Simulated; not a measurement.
Records of electronic-structure calculations.

### Lattice dynamics of YbSe (Fm-3m)

The structure is cubic, space group Fm-3m (No. 225). Conventional cell: a = 5.846 Å, b = 5.846 Å, c = 5.846 Å, α = 90.00°, β = 90.00°, γ = 90.00°. Nearest to Yb lie 6 Se at 2.92 Å. Nearest to Se lie 6 Yb at 2.92 Å. Farther neighbours and most contacts between anions are not listed.

- method: DFT PBEsol+U, scalar-relativistic, plane waves, PAW
- program: unnamed code
- settings of one run: cutoff 420 eV, 8×8×8 k-mesh, 4×4×4 q-mesh, fixed occupations, U eff Yb: 6.0 eV, Hubbard terms Yb f U_eff 6 eV
- cost: 2 runs, 74 s in all on 8 threads of Intel Xeon 6975P-C (Granite Rapids), shared host (the runs of this entry)
- notes: The database entry behind the starting cell is an old determination (1939). The program’s warnings: metallic iterate. The phonon runs are without spin polarisation, although Yb often carries a moment. Spin-orbit coupling is left out, which can matter for the heavy elements here. With the macroscopic field of the longitudinal modes the top of the zone-centre spectrum lies at 180 cm⁻¹, against 133 cm⁻¹ without it. With the field response the log warns that the k mesh is coarse for the force constants too, so the frequencies may not be converged. These are harmonic frequencies at zero temperature: anharmonic shifts, linewidths and thermal expansion are left out.
- space group (within 0.01 Å): Fm-3m
- volume per atom: 25.0 Å³
- gap on the k-mesh: 0.790 eV
- highest optical mode at the zone centre (no LO-TO term): 133 cm⁻¹
- top of the zone-centre spectrum with the field: 180 cm⁻¹
- lowest optical zone-centre mode: 133 cm⁻¹
- mean high-frequency dielectric constant: 7.76
- mean static dielectric constant: 14.1
- largest Born charge (third of the trace): 2.49 e
- lowest mode on the q mesh (acoustic modes at Γ apart): 42.6 cm⁻¹
- highest frequency on the path or at a solved wavevector: 180 cm⁻¹
- zero-point energy per atom: 20.6 meV
- heat capacity at 300 K: 24.3 J/(mol atoms K)
- vibrational entropy at 300 K: 43.0 J/(mol atoms K)
- Debye temperature (second moment): 218 K
- imaginary modes on the 4×4×4 q mesh: none

The structure is a minimum as far as tested: no mode is imaginary at the 8 irreducible wavevectors of the 4×4×4 mesh, and the softest away from the acoustic zeros lies at 43 cm⁻¹. Without the field, the optical modes at Γ form one degenerate level at 133 cm⁻¹.

[Hosts, paths, dates, database ids (printed as entryN), source tags and the programs' standing remarks are cut or masked in the printed files.]
